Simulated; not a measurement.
# MgF2 (P4_2/mnm): Mg_i (4-fold void), q = −1

Aim: the structure, spin and electronic states of Mg_i (4-fold void) in MgF2 (P4_2/mnm) with charge −1. The model is a cell of 72 host atoms with 1 Mg put in.

Main program and level: unnamed code; plane-wave PAW DFT, PBEsol and r2SCAN; relaxation and single points of a defect supercell at fixed charge in a uniform background.

## (1) The starting structure

The cell holds 73 atoms: 25 Mg and 48 F. Its edges and angles: a = 9.279 Å, b = 9.279 Å, c = 9.191 Å, α = 90.0°, β = 90.0°, γ = 90.0°. It derives from MgF2 (space group P4_2/mnm). Nearest the centre at fractional (0.000, 0.250, 0.250): Mg73 at 0.00 Å, F6 at 1.84 Å, F45 at 1.84 Å, F40 at 1.84 Å, F11 at 1.84 Å, Mg26 at 2.44 Å, Mg8 at 2.44 Å, Mg37 at 2.44 Å. The cell carries charge −1.

Coordinates:

```xyz
73
Lattice="9.2787 0.0000 0.0000 0.0000 9.2787 0.0000 0.0000 0.0000 9.1909" Properties=species:S:1:pos:R:3 pbc="T T T"
Mg    2.3197    2.3197    1.5318
Mg    0.0000    0.0000    0.0000
F     3.2315    3.2315    0.0000
F     3.7276    0.9118    1.5318
F     1.4079    1.4079    0.0000
F     0.9118    3.7276    1.5318
Mg    2.3197    2.3197    4.5955
Mg    0.0000    0.0000    3.0636
F     3.2315    3.2315    3.0636
F     3.7276    0.9118    4.5955
F     1.4079    1.4079    3.0636
F     0.9118    3.7276    4.5955
Mg    2.3197    2.3197    7.6591
Mg    0.0000    0.0000    6.1273
F     3.2315    3.2315    6.1273
F     3.7276    0.9118    7.6591
F     1.4079    1.4079    6.1273
F     0.9118    3.7276    7.6591
Mg    2.3197    6.9591    1.5318
Mg    0.0000    4.6394    0.0000
F     3.2315    7.8709    0.0000
F     3.7276    5.5512    1.5318
F     1.4079    6.0472    0.0000
F     0.9118    8.3669    1.5318
Mg    2.3197    6.9591    4.5955
Mg    0.0000    4.6394    3.0636
F     3.2315    7.8709    3.0636
F     3.7276    5.5512    4.5955
F     1.4079    6.0472    3.0636
F     0.9118    8.3669    4.5955
Mg    2.3197    6.9591    7.6591
Mg    0.0000    4.6394    6.1273
F     3.2315    7.8709    6.1273
F     3.7276    5.5512    7.6591
F     1.4079    6.0472    6.1273
F     0.9118    8.3669    7.6591
Mg    6.9591    2.3197    1.5318
Mg    4.6394    0.0000    0.0000
F     7.8709    3.2315    0.0000
F     8.3669    0.9118    1.5318
F     6.0472    1.4079    0.0000
F     5.5512    3.7276    1.5318
Mg    6.9591    2.3197    4.5955
Mg    4.6394    0.0000    3.0636
F     7.8709    3.2315    3.0636
F     8.3669    0.9118    4.5955
F     6.0472    1.4079    3.0636
F     5.5512    3.7276    4.5955
Mg    6.9591    2.3197    7.6591
Mg    4.6394    0.0000    6.1273
F     7.8709    3.2315    6.1273
F     8.3669    0.9118    7.6591
F     6.0472    1.4079    6.1273
F     5.5512    3.7276    7.6591
Mg    6.9591    6.9591    1.5318
Mg    4.6394    4.6394    0.0000
F     7.8709    7.8709    0.0000
F     8.3669    5.5512    1.5318
F     6.0472    6.0472    0.0000
F     5.5512    8.3669    1.5318
Mg    6.9591    6.9591    4.5955
Mg    4.6394    4.6394    3.0636
F     7.8709    7.8709    3.0636
F     8.3669    5.5512    4.5955
F     6.0472    6.0472    3.0636
F     5.5512    8.3669    4.5955
Mg    6.9591    6.9591    7.6591
Mg    4.6394    4.6394    6.1273
F     7.8709    7.8709    6.1273
F     8.3669    5.5512    7.6591
F     6.0472    6.0472    6.1273
F     5.5512    8.3669    7.6591
Mg    0.0000    2.3197    2.2977
```

Known beforehand: the electronic dielectric constant, (2.03, 2.03, 2.06), and the static one, (5.73, 5.73, 4.84), from a response run on this crystal (DFPT, PBEsol) at that run's own cell.

The cell's shortest repeat is 9.2 Å.

The total moment is held at 1 μB.

## (2) Geometry, PBEsol

Each atom starts 0.05 Å or so off its site in a random direction: a symmetric start keeps its symmetry, and would miss off-centre moves and Jahn–Teller distortions. Forces are taken at one point at (¼, ¼, ¼). The cell holds 1 electron more than the neutral one, with a uniform background that keeps it neutral on the whole. The electron count is odd, so at least one spin is unpaired; this run locks the moment at 1 μB.

Contents of qm1_M1.relax/input.yaml:

```yaml
crystal:
  lattice:
    - [4.63936861, 0.0, 0.0]
    - [0.0, 4.63936861, 0.0]
    - [0.0, 0.0, 3.06364118]
  atoms:
    - { symbol: Mg, position: [0.5, 0.5, 0.5] }
    - { symbol: Mg, position: [0.0, 0.0, 0.0] }
    - { symbol: F, position: [0.69653738, 0.69653738, 0.0] }
    - { symbol: F, position: [0.80346262, 0.19653738, 0.5] }
    - { symbol: F, position: [0.30346262, 0.30346262, 0.0] }
    - { symbol: F, position: [0.19653738, 0.80346262, 0.5] }
  supercell: [2, 2, 3]
  defects: [{ interstitial: { symbol: Mg, position: [0.0, 0.25, 0.25] } }]
total_charge: -1
basis:
  ecutwfc: 420
  xc_grid: 2
hamiltonian:
  xc: pbesol
  pseudopotentials: { kind: paw, paw: { folder: soft_1 }, xc_functional: pbe }
kpoints:
  mp_grid: { grid: [1, 1, 1], shift: [0.25, 0.25, 0.25] }
magnetization:
  spin_polarized: true
  initial_magnetization: 1
  spin_locking: { lock_magnetization: hard }
scf:
  occupations: { method: fixed }
  max_iter: 60
output:
  forces: true
  charged_corrections: { epsilon: [2.03, 2.03, 2.06], static_epsilon: [5.73, 5.73, 4.84] }
relax:
  f_tol: 0.02
  max_steps: 80
  random_displacement: { amplitude: 0.05, seed: 7787 }
checkpoint:
  write: "../qm1_M1.relax.run"
  compress: false
  write_wavefunctions: true
  write_every: 100000
```

Started as:

```sh
$ dft run input.yaml --threads 8 --pin off --max-ram 15073MiB --backend cpu --events-out ev --progress --plain --runs-dir out
```

Numbers of over 12 decimals in the logs are rounded to 6 here.

The log of the run:

```text
[... repeated set-up lines and file paths are left out, and long positions are rounded to six places ...]
Engine: dft, aarch64-unknown-linux-gnu
Pseudopotentials: kind: paw
Pseudopotential: Mg, paw, valence charge 10, recommended cutoff 420 eV (normal), soft_1/Mg.paw
Pseudopotential: F, paw, valence charge 7, recommended cutoff 420 eV (normal), soft_1/F.paw
Functional definition: PBEsol
  exchange = pbesol_x
  correlation = pbesol_c
Crystal: 73 atoms, lattice volume = 791.292 Å³
Basis set: ecut = 420 eV, 15483 PW (Γ), exchange–correlation on 128×128×128 points (8 copies of the dense FFT grid, shifted against one another)
Bands: 367, of which v1, the nominal top of the filled ones, is band 294 counted from 1 (293 counted from 0)
Symmetry: 1 space group operations
k-points: 1
Non-local potential: Mg, projectors of the file, l = 0: 3, l = 1: 2, l = 2: 1
Non-local potential: F, projectors of the file, l = 0: 2, l = 1: 2, l = 2: 1
PAW form: soft (Blöchl's): semilocal exchange-correlation on the pseudo side does not see the compensation charge
PAW frozen core: Mg, regenerated for the run's functional, and the local potential with it (the file was generated under x = pbe(κ = 0.804, μ = 0.219515), c = pbe(β = 0.066725))
PAW frozen core: F, regenerated for the run's functional, and the local potential with it (the file was generated under x = pbe(κ = 0.804, μ = 0.219515), c = pbe(β = 0.066725))
PAW one-centre angular grid: Mg, 110 points (default); XC on 64 Gauss nodes
PAW one-centre angular grid: F, 110 points (default); XC on 64 Gauss nodes
Initial density: superposition of atomic densities (chi_scale 0.1, normalization cell, long waves kept (reshape's long-wave potential 0.65 eV rms))
Starting moments: Σ|m| = 1 μB on 73 of 73 sites
Initial wavefunctions: pseudopotential atomic-orbital guess
Functional: x = pbesol(κ = 0.804, μ = 0.123457), c = pbesol(β = 0.046)
SCF iter   1: F=—  HF=-86355.101504 eV  |F-HF|=—  |Δ(HF+E_count)|=         —  Δρ=6.18e-2 (↑6.11e-2 ↓6.18e-2)  dr2=9.42e1  dr2_m=8.10e-2  M=1.000 μB ∫|m|=1.019 μB  β_m=0.30  ethr=3.10e-3  ⟨swp⟩=5.0  Hψ=2478  notcnv=0  defer=142
preconditioner: auto → Resta (q_TF=auto, 2.596 Å⁻¹)  ε∞=3.7  [insulator: Δε(μ)=0.201 eV  Ē_g=13.668 eV  n_scr=250 (ndim 8)  ℏωp=22.5 eV  f_vac=0.005  ε∞_Penn≈3.7]
spin=Collinear: Resta preconditioning applied to the charge; magnetization (m = ρ↑ − ρ↓) channel mixes plain (no charge-response kernel on spin).
SCF iter   2: F=—  HF=-86334.242816 eV  |F-HF|=—  |Δ(HF+E_count)|=    2.09e1  Δρ=3.51e-2 (↑3.40e-2 ↓3.51e-2)  dr2=3.41e1  dr2_m=1.17e-2  M=1.000 μB ∫|m|=1.015 μB  β_m=0.48  ethr=3.10e-3  ⟨swp⟩=3.0  Hψ=1337  notcnv=0  defer=140
SCF iter   3: F=—  HF=-86325.069607 eV  |F-HF|=—  |Δ(HF+E_count)|=    9.17e0  Δρ=1.12e-2 (↑1.07e-2 ↓1.12e-2)  dr2=4.48e0  dr2_m=2.70e-3  M=1.000 μB ∫|m|=1.016 μB  β_m=0.64  ethr=3.10e-3  ⟨swp⟩=3.0  Hψ=1339  notcnv=0  defer=142
SCF iter   4: F=—  HF=-86323.911681 eV  |F-HF|=—  |Δ(HF+E_count)|=    1.16e0  Δρ=2.69e-3 (↑2.61e-3 ↓2.69e-3)  dr2=2.63e-1  dr2_m=2.56e-4  M=1.000 μB ∫|m|=1.027 μB  β_m=0.72  ethr=7.63e-4  ⟨swp⟩=2.0  Hψ=1383  notcnv=0  defer=142
SCF iter   5: F=—  HF=-86323.882828 eV  |F-HF|=—  |Δ(HF+E_count)|=   2.89e-2  Δρ=1.31e-3 (↑1.27e-3 ↓1.31e-3)  dr2=3.69e-2  dr2_m=3.62e-5  M=1.000 μB ∫|m|=1.029 μB  β_m=0.72  ethr=4.49e-5  ⟨swp⟩=3.0  Hψ=995  notcnv=0  defer=143
SCF iter   6: F=—  HF=-86323.886078 eV  |F-HF|=—  |Δ(HF+E_count)|=   3.25e-3  Δρ=5.14e-4 (↑5.14e-4 ↓5.08e-4)  dr2=5.89e-3  dr2_m=5.73e-6  M=1.000 μB ∫|m|=1.029 μB  β_m=0.77  ethr=6.29e-6  ⟨swp⟩=2.0  Hψ=991  notcnv=0  defer=143
SCF iter   7: F=—  HF=-86323.890799 eV  |F-HF|=—  |Δ(HF+E_count)|=   4.72e-3  Δρ=9.74e-5 (↑9.74e-5 ↓9.66e-5)  dr2=3.42e-4  dr2_m=3.54e-7  M=1.000 μB ∫|m|=1.029 μB  β_m=0.89  ethr=1.00e-6  ⟨swp⟩=2.0  Hψ=1123  notcnv=0  defer=143
SCF iter   8: F=—  HF=-86323.891178 eV  |F-HF|=—  |Δ(HF+E_count)|=   3.79e-4  Δρ=5.05e-5 (↑5.05e-5 ↓5.01e-5)  dr2=4.95e-5  dr2_m=5.69e-8  M=1.000 μB ∫|m|=1.029 μB  β_m=0.82  ethr=5.83e-8  ⟨swp⟩=2.0  Hψ=1187  notcnv=0  defer=143
SCF iter   9: F=-86323.891183 eV  HF=-86323.891184 eV  |F-HF|=7.09e-7  |Δ(HF+E_count)|=   6.01e-6  Δρ=1.90e-5 (↑1.90e-5 ↓1.86e-5)  dr2=7.11e-6  dr2_m=2.28e-8  M=1.000 μB ∫|m|=1.029 μB  ethr=1.70e-9  ⟨swp⟩=4.0  Hψ=2303  notcnv=0
SCF 1 converged in 9 iterations: F = -86323.891183 eV  dr2 = 7.11e-6
  greatest PAW one-centre occupation: 1.000 electrons in one spin orbital (limit 2), on the Mg atom at site 72 (counted from 0), in its partial waves of l = 1
relax step   1: F+E_penalty+E_count = -86323.89118325 eV  Δ(F+E_penalty+E_count) = +0.000e0 eV  max|allowed force component| = 3.276e0 eV/Å  Δτ_max = 0.0000 Å  (9 SCF iters, dr2 threshold 1.00e-5 eV, accepted)
[... the SCF cycles and remarks between the steps are left out from here to the last step ...]
relax step   2: F+E_penalty+E_count = -86325.41646406 eV  Δ(F+E_penalty+E_count) = -1.525e0 eV  max|allowed force component| = 2.166e0 eV/Å  Δτ_max = 0.0937 Å  (5 SCF iters, dr2 threshold 1.00e-4 eV, accepted)
relax step   3: F+E_penalty+E_count = -86326.84576598 eV  Δ(F+E_penalty+E_count) = -1.429e0 eV  max|allowed force component| = 3.569e-1 eV/Å  Δτ_max = 0.1968 Å  (6 SCF iters, dr2 threshold 1.00e-4 eV, accepted)
relax step   4: F+E_penalty+E_count = -86327.05922721 eV  Δ(F+E_penalty+E_count) = -2.135e-1 eV  max|allowed force component| = 2.206e-1 eV/Å  Δτ_max = 0.2000 Å  (8 SCF iters, dr2 threshold 7.96e-6 eV, accepted)
relax step   5: F+E_penalty+E_count = -86327.11062906 eV  Δ(F+E_penalty+E_count) = -5.140e-2 eV  max|allowed force component| = 4.198e-1 eV/Å  Δτ_max = 0.1499 Å  (8 SCF iters, dr2 threshold 3.04e-6 eV, accepted)
relax step   6: F+E_penalty+E_count = -86327.19500546 eV  Δ(F+E_penalty+E_count) = -8.438e-2 eV  max|allowed force component| = 2.917e-1 eV/Å  Δτ_max = 0.0675 Å  (5 SCF iters, dr2 threshold 6.73e-5 eV, accepted)
relax step   7: F+E_penalty+E_count = -86327.29497800 eV  Δ(F+E_penalty+E_count) = -9.997e-2 eV  max|allowed force component| = 2.447e-1 eV/Å  Δτ_max = 0.2000 Å  (6 SCF iters, dr2 threshold 4.11e-5 eV, accepted)
relax step   8: F+E_penalty+E_count = -86327.33739224 eV  Δ(F+E_penalty+E_count) = -4.241e-2 eV  max|allowed force component| = 1.151e-1 eV/Å  Δτ_max = 0.0512 Å  (5 SCF iters, dr2 threshold 2.89e-5 eV, accepted)
relax step   9: F+E_penalty+E_count = -86327.39762664 eV  Δ(F+E_penalty+E_count) = -6.023e-2 eV  max|allowed force component| = 1.404e-1 eV/Å  Δτ_max = 0.2000 Å  (8 SCF iters, dr2 threshold 2.93e-6 eV, accepted)
[...]
relax step  28: F+E_penalty+E_count = -86327.77752869 eV  Δ(F+E_penalty+E_count) = -2.240e-2 eV  max|allowed force component| = 1.024e-1 eV/Å  Δτ_max = 0.0975 Å  (8 SCF iters, accepted)
relax step  29: F+E_penalty+E_count = -86327.78242229 eV  Δ(F+E_penalty+E_count) = -4.894e-3 eV  max|allowed force component| = 2.689e-2 eV/Å  Δτ_max = 0.1000 Å  (6 SCF iters, dr2 threshold 2.50e-6 eV, accepted)
relax step  30: F+E_penalty+E_count = -86327.78334327 eV  Δ(F+E_penalty+E_count) = -9.210e-4 eV  max|allowed force component| = 3.000e-2 eV/Å  Δτ_max = 0.0493 Å  (6 SCF iters, accepted)
relax step  31: F+E_penalty+E_count = -86327.78381489 eV  Δ(F+E_penalty+E_count) = -4.716e-4 eV  max|allowed force component| = 2.238e-2 eV/Å  Δτ_max = 0.0078 Å  (5 SCF iters, accepted)
relax step  32: F+E_penalty+E_count = -86327.77520870 eV  Δ(F+E_penalty+E_count) = +8.606e-3 eV  max|allowed force component| = 2.063e-1 eV/Å  Δτ_max = 0.0807 Å  (8 SCF iters, rejected (line search))
relax step  33: F+E_penalty+E_count = -86327.78467903 eV  Δ(F+E_penalty+E_count) = -8.641e-4 eV  max|allowed force component| = 1.441e-2 eV/Å  Δτ_max = 0.0367 Å  (8 SCF iters, accepted)
relax step  34: F+E_penalty+E_count = -86327.78531182 eV  Δ(F+E_penalty+E_count) = -6.328e-4 eV  max|allowed force component| = 1.381e-2 eV/Å  Δτ_max = 0.0514 Å  (6 SCF iters, accepted)
SCF iter   1: F=—  HF=-86327.784855 eV  |F-HF|=—  |Δ(HF+E_count)|=         —  Δρ=6.09e-4 (↑6.09e-4 ↓6.07e-4)  dr2=6.15e-3  dr2_m=6.14e-6  M=1.000 μB ∫|m|=1.025 μB  β_m=0.30  ethr=1.14e-5  ⟨swp⟩=5.0  Hψ=1660  notcnv=0  defer=143
SCF iter   2: F=—  HF=-86327.784103 eV  |F-HF|=—  |Δ(HF+E_count)|=   7.53e-4  Δρ=4.17e-4 (↑4.17e-4 ↓4.15e-4)  dr2=2.75e-3  dr2_m=3.02e-6  M=1.000 μB ∫|m|=1.025 μB  β_m=0.60  ethr=1.05e-6  ⟨swp⟩=2.0  Hψ=1076  notcnv=0  defer=143
SCF iter   3: F=—  HF=-86327.783651 eV  |F-HF|=—  |Δ(HF+E_count)|=   4.52e-4  Δρ=5.27e-5 (↑5.20e-5 ↓5.27e-5)  dr2=4.28e-5  dr2_m=5.01e-8  M=1.000 μB ∫|m|=1.025 μB  β_m=0.64  ethr=4.68e-7  ⟨swp⟩=2.0  Hψ=1125  notcnv=0  defer=143
SCF iter   4: F=—  HF=-86327.785512 eV  |F-HF|=—  |Δ(HF+E_count)|=   1.86e-3  Δρ=1.95e-5 (↑1.92e-5 ↓1.95e-5)  dr2=7.28e-6  dr2_m=5.55e-9  M=1.000 μB ∫|m|=1.025 μB  β_m=0.69  ethr=7.30e-9  ⟨swp⟩=2.0  Hψ=1137  notcnv=0  defer=134
SCF iter   5: F=—  HF=-86327.785513 eV  |F-HF|=—  |Δ(HF+E_count)|=   9.17e-7  Δρ=4.16e-6 (↑4.12e-6 ↓4.16e-6)  dr2=4.47e-7  dr2_m=4.24e-10  M=1.000 μB ∫|m|=1.025 μB  β_m=0.81  ethr=1.24e-9  ⟨swp⟩=2.0  Hψ=1121  notcnv=0  defer=134
SCF iter   6: F=-86327.785513 eV  HF=-86327.785513 eV  |F-HF|=5.38e-9  |Δ(HF+E_count)|=   1.04e-7  Δρ=1.55e-6 (↑1.55e-6 ↓1.55e-6)  dr2=4.96e-8  dr2_m=3.88e-11  M=1.000 μB ∫|m|=1.025 μB  ethr=1.70e-11  ⟨swp⟩=4.0  Hψ=2064  notcnv=0
SCF 35 converged in 6 iterations: F = -86327.785513 eV  dr2 = 4.96e-8
relax step  35: F+E_penalty+E_count = -86327.78551337 eV  Δ(F+E_penalty+E_count) = -2.015e-4 eV  max|allowed force component| = 1.368e-2 eV/Å  Δτ_max = 0.0411 Å  (6 SCF iters, accepted)
NSCF: frozen V_eff on 1 k-points
the band table was solved once a step of the walk had ended and its energy, with any forces and stress, was formed, with the checks that follow a solve (2917 applications of the Hamiltonian). They found nothing against the state; [...]
SCF converged after 6 iterations
Stability checked in part: among states of this total moment the steps that led to this state did not find it unstable. No probe was made; neither looks for a lower state of another moment (fixed_total_moment; see scf.lower_state_search)
Magnetization: 1.0000 μB (294.0000 up, 293.0000 down)
Absolute magnetization: 1.0267 μB (∫|ρ↑−ρ↓|, with the PAW one-centre terms)
Spin contamination: 0.0004 ħ² per cell (⟨S²⟩ above its minimum at these occupations)
Per-site moments (μB) at R_I (Å): [(0.00289977, 0.828001), (0.00380076, 0.812855), (0.00199864, 0.812277), [... 70 left out ...]
Free energy (F): -86327.785513 eV
Harris-Foulkes:  -86327.785513 eV  (|F-HF|=5.38e-9)
Internal energy: -86327.785513 eV  (E = F + TS)
E sigma→0 (E₀):  -86327.785513 eV
Fermi energy:    10.013758 (↑ 10.013758, ↓ 8.136272) eV
--- Per-component energies (eV) ---
  E_band       = -10086.415881
  E_kinetic    = 11349.723001
  E_local      = -67470.169143  (includes V_loc(G=0)·N_el)
  E_nonlocal   = 9088.095962
  E_hartree    = 23557.052456
  E_xc         = -4349.114610
  E_vxc        = -5618.575559  (∫ρ·V_xc dr)
  E_paw        = -16763.114423  (= ΣΔE_a)
  E_vpaw       = -4549.629481  (= ΣTr[D̂ρ^β])
  E_aug_tail   = 0.029093  (compensation charges beyond the density's cutoff)
  E_ewald      = -41743.796654
  E_core_change = 3.508806  (= ΣΔE_core)
  E_smearing   = -0.000000  (= −TS)
  E_closure    = 0.000000  (closes the sum)
  E_deformation_potential = -13.139090  (in the stress; not in F)
  Σ components = -86327.785513   (vs F -86327.785513, Δ=0.00e0)
--- Forces (eV/Å), atoms counted from 1 ---
  atom   1  Mg     0.00088804     0.00105645     0.00038600
  atom   2  Mg     0.00093212     0.00216662     0.00209567
  [... 3 atoms left out ...]
  atom   6  F      0.00340308     0.00018655    -0.00061016
  [... 1 atom left out ...]
  atom   8  Mg     0.00481834    -0.00134628    -0.00300081
  [... 2 atoms left out ...]
  atom  11  F     -0.00357885     0.01119852    -0.00962257
  atom  12  F      0.00056667    -0.00527524    -0.00294907
  [... 13 atoms left out ...]
  atom  26  Mg     0.00070170    -0.00621498     0.00032206
  [... 10 atoms left out ...]
  atom  37  Mg     0.00114779    -0.00326280     0.00370465
  [... 2 atoms left out ...]
  atom  40  F     -0.00015908    -0.00030465    -0.00061481
  [... 4 atoms left out ...]
  atom  45  F     -0.00147075     0.00332473     0.00048725
  [... 27 atoms left out ...]
  atom  73  Mg     0.00091715    -0.00690161    -0.00110032
  max |Σ_I F_I| component: 2.85e-5 eV/Å
--- Charged-cell corrections in eV (Makov–Payne, q = -1.000 e, ε = [5.730, 5.730, 4.840]) ---
  F (periodic)     = -86327.785513  (uncorrected; the corrections below are reported, never added to it)
  E_corr1          = +0.406973  (monopole, q²α_M/2ε̄L, of the cell on which ε is isotropic)
  F Makov-Payne    = -86327.378541  (F + E_corr1; no measured alignment; for a localised charge, not one spread in a band: unchecked)
  no potential alignment in this run, which stands beside a crystal: run the host's input off dft write-host-input, and read the two finished runs by dft place-levels (neither reads a slab, a wire or a sheet, whose cell leaves a vacuum)
--- Band table (eV) ---
  k-point 0 ↑: bands = ["-68.3089", "-68.2609", "-68.2397", "-68.1807", [... 359 left out ...] "18.0309", "18.0821", "18.1134", "18.1846"]
  k-point 0 ↓: bands = ["-68.3064", "-68.2567", "-68.2357", "-68.1752", [... 359 left out ...] "18.0890", "18.1377", "18.1752", "18.2454"]
--- Relaxed structure (35 steps of the walk, 32 accepted, 0 SCFs on fresh bases) ---
  F+E_penalty+E_count = -86327.78551337 eV   max|allowed force component| = 1.368e-2 eV/Å
  atoms:
    - { symbol: Mg, position: [0.251066, 0.267491, 0.168066] }
    - { symbol: Mg, position: [-0.001445, 0.004206, -0.001356] }
    [... 3 atoms left out ...]
    - { symbol: F, position: [0.116542, 0.439215, 0.150498] }
    [... 1 atom left out ...]
    - { symbol: Mg, position: [0.029723, -0.149962, 0.334520] }
    [... 2 atoms left out ...]
    - { symbol: F, position: [0.142426, 0.016204, 0.346907] }
    - { symbol: F, position: [0.114054, 0.434997, 0.512810] }
    [... 13 atoms left out ...]
    - { symbol: Mg, position: [0.011181, 0.492958, 0.331653] }
    [... 10 atoms left out ...]
    - { symbol: Mg, position: [0.740236, 0.251149, 0.160606] }
    [... 2 atoms left out ...]
    - { symbol: F, position: [0.895442, 0.103212, 0.163127] }
    [... 4 atoms left out ...]
    - { symbol: F, position: [0.849451, 0.341840, 0.332537] }
    [... 27 atoms left out ...]
    - { symbol: Mg, position: [0.011935, 0.171677, 0.331186] }
```

Wall time 8.1 min (8 threads of Arm Neoverse V1, shared host); peak memory 3.3 GiB.

(Continued in part 2 of 3.)

[Logs are printed without paths, hosts, clocks, repeated set-up lines and the standing remarks that a program may print on its own settings, such as how far it seeks lower states.]

[Hosts, paths, dates, database ids (printed as entryN), source tags and the programs' standing remarks are cut or masked in the printed files.]

[A defect's name tells the site on which it was built; relaxed atoms can leave that site.]

[For some hosts the program warned that the k-mesh of the response run may be too coarse for force constants and the static dielectric constant; such warnings are not shown here.]
